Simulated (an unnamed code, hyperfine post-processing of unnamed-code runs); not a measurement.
# LiMnPO4: isotropic lines and sites in a paramagnetic 7Li spectrum

Calculated values: DFT, r2SCAN, plane-wave PAW, default files (PAW set soft_2), collinear spin, scalar-relativistic (unnamed code), contact and point-dipole shifts scaled to 320 K with Θ = 0 K (a pure Curie law); spin-only moments, above the ordering temperature.

```xyz
28
Lattice="6.4074 0.0000 0.0000 0.0000 5.6370 0.0000 0.0000 0.0000 8.4744" Properties=species:S:1:pos:R:3 pbc="T T T"
Mn    1.6018    0.0000    1.5220
Mn    4.8055    0.0000    6.9524
Mn    1.6018    2.8185    5.7592
Mn    4.8055    2.8185    2.7152
P     4.8055    2.8185    5.4901
P     4.8055    0.0000    1.2528
P     1.6018    2.8185    2.9843
P     1.6018    0.0000    7.2216
O     6.0527    2.8185    6.3965
O     6.0527    0.0000    2.1592
O     3.5584    2.8185    6.3965
O     3.5584    0.0000    2.1592
O     2.8490    2.8185    2.0779
O     2.8490    0.0000    6.3151
O     0.3547    2.8185    2.0779
O     0.3547    0.0000    6.3151
O     1.6018    1.2386    8.1619
O     1.6018    4.0571    3.9247
O     4.8055    1.2386    0.3125
O     4.8055    4.0571    4.5497
O     1.6018    4.3983    8.1619
O     1.6018    1.5798    3.9247
O     4.8055    4.3983    0.3125
O     4.8055    1.5798    4.5497
Li    0.0000    2.8185    0.0000
Li    0.0000    0.0000    4.2372
Li    3.2037    2.8185    0.0000
Li    3.2037    0.0000    4.2372
```

7Li MAS at 7.05 T (116.7 MHz), 60 kHz, 320 K; contact and dipolar shift alone, no orbital or quadrupolar part; lines under 1.5 % of the strongest are left out. NMR lines, with heights relative to the strongest:

```tsv
position (ppm)	intensity
-1697.1	2.4
-1182.8	13
-668.5	49
-154.2	100
360.1	47
874.4	13
1388.7	2.5
```

**Question.** Which lines are isotropic ones rather than spinning sidebands, and which Li atoms give them?

Sidebands are spaced by 514 ppm (the spinning rate over the resonance of 116.7 MHz). An isotropic line need not be the tallest: it is the area-weighted centre of its own family of sidebands, and the one that stays put when the rate is changed. Isotropic shifts: -154 ppm for atom 25 and the 3 atoms equivalent to it (6 Mn through links of 98 to 106° (6)), reduced anisotropy 1065 ppm.

Measured cost: 58 s on 8 threads of Arm Neoverse V2, shared host (unnamed code, SCF and fields at the nuclei, r2SCAN, spin-polarised, LiMnPO4, 28 atoms, k-mesh 4×4×3, cutoff 500 eV).

[Logs are printed without paths, hosts, clocks, repeated set-up lines and the standing remarks that a program may print on its own settings, such as how far it seeks lower states.]

[Hosts, paths, dates, database ids (printed as entryN), source tags and the programs' standing remarks are cut or masked in the printed files.]
